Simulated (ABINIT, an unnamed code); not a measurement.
# Li2HN (R3m): G0W0 on several meshes in ABINIT, part 2 of 2

Wanted: mesh dependence and cost of G0W0 for Li2HN (R3m).

ABINIT 10.8.3.22 (patched build); PBEsol and many-body steps on it, plane waves. Known limits of the many-body steps: not at the basis limit; coarse k mesh.

So far. Step 4 (4×4×4): The gap on the mesh goes from 2.41 eV to 3.94 eV, a correction of +1.53 eV. Step 5 (Empty states on the mesh, 6×6×6 mesh, 41 bands): On this mesh the gap is 2.408 eV.

## 6. Screening, 6×6×6 mesh, 37 bands, screening to 114.3 eV

This step: RPA screening on PBEsol, plane waves, norm-conserving pseudopotentials.

Contents of run.abi:

```
acell 3*1.0 Angstrom
rprim 
  1.801550854310 1.040125870694 3.032341226900
  -1.801550854310 1.040125870694 3.032341226900
  0.000000000000 -2.080251741389 3.032341226900
ntypat 3
znucl 3 1 7
natom 4
typat 1 1 2 3
xred 
  0.282210000000 0.282210000000 0.282210000000
  0.747246000000 0.747246000000 0.747246000000
  0.088517000000 0.088517000000 0.088517000000
  0.975026000000 0.975026000000 0.975026000000
pp_dirpath "pseudos"
pseudos "Li.upf, H.upf, N.upf"
ecut 36
ngkpt 6 6 6
nshiftk 1
shiftk 0 0 0
kptopt 1
chksymbreak 0
istwfk *1
occopt 1
irdwfk 1
optdriver 3
nband 37
ecuteps 4.2
inclvkb 2
awtr 1
symchi 1
indata_prefix "in"
outdata_prefix "out"
tmpdata_prefix "tmp"
```

Started as:

```console
> abinit run.abi > log
```

Numbers of over 12 decimals in the logs are rounded to 6 here.

The log of the run:

```text
.Version 10.8.3.22 of ABINIT. v10.8.2 released Aug 2026.

 Symmetries : space group R3 m (#160); Bravais hR (rhombohedral)
[... echo of the input left out ...]
== DATASET  1 ==================================================================
-   mpi_nproc: 1, omp_nthreads: -1 (-1 if OMP is not activated)

--- !DatasetInfo
iteration_state: {dtset: 1, }
dimensions: {natom: 4, nkpt: 32, mband: 37, nsppol: 1, nspinor: 1, nspden: 1, mpw: 2391, }
cutoff_energies: {ecut:  36.0, pawecutdg:  -1.0, }
electrons: {nelect:   1.20000000E+01, charge:   0.00000000E+00, occopt:   1.00000000E+00, tsmear:   1.00000000E-02, }

 SCREENING: Calculation of the susceptibility and dielectric matrices

 Based on a program developped by R.W. Godby, V. Olevano, G. Onida, and L. Reining.
 Incorporated in ABINIT by V. Olevano, G.-M. Rignanese, and M. Torrent.
.Using double precision arithmetic ; gwpc =  8

[... cell and pseudopotentials left out ...]
--------------------------------------------------------------------------------

 ==== K-mesh for the wavefunctions ====
 Number of points in the irreducible wedge :    32
[... list of points left out ...]
 Together with  6 symmetry operations and time-reversal symmetry
 yields   216 points in the full Brillouin Zone.

 ==== Q-mesh for the screening function ====
 Number of points in the irreducible wedge :    32
[... list of points left out ...]
 Together with  6 symmetry operations and time-reversal symmetry
 yields   216 points in the full Brillouin Zone.

 setmesh: FFT mesh size selected  =    25x   25x   25
          total number of points  =        15625

 vcoul_init : cutoff-mode = AUXILIARY_FUNCTION
 q-points for optical limit:   1
     1)      0.000010    0.000020    0.000030

- screening: taking advantage of time-reversal symmetry
- Maximum band index for partially occupied states nbvw = 6
- Remaining bands to be divided among processors   nbcw = 31
- Number of bands treated by each node ~31

 Number of electrons calculated from density =   12.0000; Expected =   12.0000
 average of density, n =  0.052158
 r_s =    1.6603
 omega_plasma =   22.0301 [eV]

 calculating chi0 at frequencies [eV] :
  1    0.000000E+00    0.000000E+00
  2    0.000000E+00    2.203013E+01

--------------------------------------------------------------------------------
  q-point number  1        q = ( 0.000000, 0.000000, 0.000000) [r.l.u.]
--------------------------------------------------------------------------------
[... chi0 elements left out ...]
 For q-point:  0.000010 0.000020 0.000030
  dielectric constant =   3.4883
  dielectric constant without local fields =   3.9956

  Average fulfillment of the sum rule on Im[epsilon] for q-point    1 :     50.95  [%]
[... wings left out ...]
  q-point number  2        q = ( 0.166667, 0.000000, 0.000000) [r.l.u.]
--------------------------------------------------------------------------------
[... chi0 elements left out ...]
  Average fulfillment of the sum rule on Im[epsilon] for q-point    2 :     72.39  [%]

 [... 30 further q-points ...]
```

Numbers from this step:

| Property | Result |
| --- | --- |
| ε∞ with local fields, on this mesh, along the program's q direction | 3.488 |
| the same without local fields | 3.996 |
| plasma frequency | 22.03 eV |
| plane waves in the screening matrix | 101 |

## 7. 6×6×6

This step: G0W0 on PBEsol, plane waves, norm-conserving pseudopotentials.

run.abi: that of step 6 with these lines changed.

```diff
@@ -25,8 +25,15 @@
 irdwfk 1
-optdriver 3
+optdriver 4
 nband 37
+gwcalctyp 0
+ecutsigx 36
+symsigma 1
+nkptgw 1
+kptgw 
+  0.0000000000 0.0000000000 0.0000000000
+bdgw 
+  5 8
 ecuteps 4.2
-inclvkb 2
-awtr 1
-symchi 1
+irdscr 1
+ppmodel 1
 indata_prefix "in"
```

Started as:

```console
> abinit run.abi > log
```

The log of the run:

```text
.Version 10.8.3.22 of ABINIT. v10.8.2 released Aug 2026.

 Symmetries : space group R3 m (#160); Bravais hR (rhombohedral)
[... echo of the input left out ...]
== DATASET  1 ==================================================================
-   mpi_nproc: 1, omp_nthreads: -1 (-1 if OMP is not activated)

--- !DatasetInfo
iteration_state: {dtset: 1, }
dimensions: {natom: 4, nkpt: 32, mband: 37, nsppol: 1, nspinor: 1, nspden: 1, mpw: 2391, }
cutoff_energies: {ecut:  36.0, pawecutdg:  -1.0, }
electrons: {nelect:   1.20000000E+01, charge:   0.00000000E+00, occopt:   1.00000000E+00, tsmear:   1.00000000E-02, }

 SIGMA: Calculation of the GW corrections

 Based on a program developped by R.W. Godby, V. Olevano, G. Onida, and L. Reining.
 Incorporated in ABINIT by V. Olevano, G.-M. Rignanese, and M. Torrent.
.Using double precision arithmetic ; gwpc =  8

[... cell and pseudopotentials left out ...]
--------------------------------------------------------------------------------

 ==== K-mesh for the wavefunctions ====
 Number of points in the irreducible wedge :    32
[... list of points left out ...]
 Together with  6 symmetry operations and time-reversal symmetry
 yields   216 points in the full Brillouin Zone.

 ==== Q-mesh for screening function ====
 Number of points in the irreducible wedge :    32
[... list of points left out ...]
 Together with  6 symmetry operations and time-reversal symmetry
 yields   216 points in the full Brillouin Zone.

 vcoul_init : cutoff-mode = AUXILIARY_FUNCTION
 q-points for optical limit:   1
     1)      0.000010    0.000020    0.000030
 setmesh: FFT mesh size selected  =    40x   40x   40
          total number of points  =        64000

 Number of electrons calculated from density =   12.0000; Expected =   12.0000
[...]
number of k-points in IBZ                          32
 number of q-points in IBZ                          32
 number of symmetry operations                       6
 number of k-points in BZ                          216
 number of q-points in BZ                          216
 number of frequencies for dSigma/dE                 9
 frequency step for dSigma/dE [eV]                0.25
 number of omega for Sigma on real axis              0
 max omega for Sigma on real axis  [eV]           0.00
 zcut for avoiding poles [eV]                     0.10

 EPSILON^-1 parameters (SCR file):
 dimension of the eps^-1 matrix on file            101
 dimension of the eps^-1 matrix used               101
 number of plane-waves for wavefunctions          2373
 number of bands                                    37
 number of q-points in IBZ                          32
 number of frequencies                               2
 number of real frequencies                          1
 number of imag frequencies                          1

 matrix elements of self-energy operator (all in [eV])

 Perturbative Calculation

--- !SelfEnergy_ee
iteration_state: {dtset: 1, }
kpoint     : [   0.000,    0.000,    0.000, ]
spin       : 1
KS_gap     :    2.408
QP_gap     :    3.942
Delta_QP_KS:    1.534
data: !SigmaeeData |
     Band     E0 <VxcDFT>   SigX SigC(E0)      Z dSigC/dE  Sig(E)    E-E0       E
        5   1.344 -15.939 -19.996   3.286   0.771  -0.297 -16.534  -0.594   0.750
        6   1.344 -15.939 -19.996   3.286   0.771  -0.297 -16.534  -0.594   0.750
        7   3.753 -10.257  -5.922  -3.188   0.820  -0.220  -9.317   0.939   4.692
        8   8.129  -9.334  -4.106  -3.693   0.825  -0.212  -8.068   1.266   9.395

== END DATASET(S) ==============================================================
================================================================================

 -outvars: echo values of variables after computation  --------
           etotal      0.0000000000E+00
            nband          37
             nkpt          32
          spgroup         160
 [... the other variables as echoed above ...]

 Calculation completed.
```

This step gave:

| Item | Value |
| --- | --- |
| G0W0 gap on the points computed | 3.942 eV |
| starting gap on the mesh | 2.408 eV |
| k of the valence top | 0, 0, 0 |
| k of the conduction bottom | 0, 0, 0 |
| Z at the valence top | 0.771 |
| Z at the conduction bottom | 0.82 |
| least direct G0W0 gap on the computed points | 3.942 eV |

Against G0W0 in ABINIT (4×4×4 mesh, 37 bands, screening to 114.3 eV, Godby-Needs plasmon pole), the gap moves by +0.006 eV.

## 8. Side by side

```
  run   mesh  bands  screening cutoff (eV)  DFT gap (eV)  gap on the mesh (eV)  direct (eV)  ε∞ used
4×4×4  4×4×4     37                  114.3         2.408                 3.936        3.936     3.63
6×6×6  6×6×6     37                  114.3         2.408                 3.942        3.942     3.49
```

## 9. Summary of results

| Property | Result |
| --- | --- |
| 4×4×4 | 3.936 eV |
| 6×6×6 | 3.942 eV |
| known limits | not at the basis limit; coarse k mesh |

**Reading.** 6×6×6: +0.006 eV against 4×4×4. Bands and cutoff are finite, so the gap is not at the basis limit. The miss can reach some tenths of an eV and take either sign; the mesh is an error of its own. In the G0W0 runs levels were corrected at 1 k point alone, so a gap called «on the mesh» is the least over those, and an edge elsewhere would be missed. The 4×4×4 mesh is coarse for this cell, which bears on the long-range parts of exchange and screening.

[Paths, hosts, dates, memory and timing lines, banners, echoed tables and standing remarks are left out of the program output.]

[Logs are printed without paths, hosts, clocks, repeated set-up lines and the standing remarks that a program may print on its own settings, such as how far it seeks lower states.]

[Runs of the session that timed out or met a known fault of the program may be left out.]

[Hosts, paths, dates, database ids (printed as entryN), source tags and the programs' standing remarks are cut or masked in the printed files.]

[G0W0 gaps are taken among the corrected bands and points alone; a level outside them can change the order at an edge.]

[Where the unnamed code stands beside ABINIT at settings called matched, ABINIT's density can come from a denser mesh and the files from another edition; pairs whose starting gaps differed by over 0.03 eV were left out, so agreement reads better than it is.]
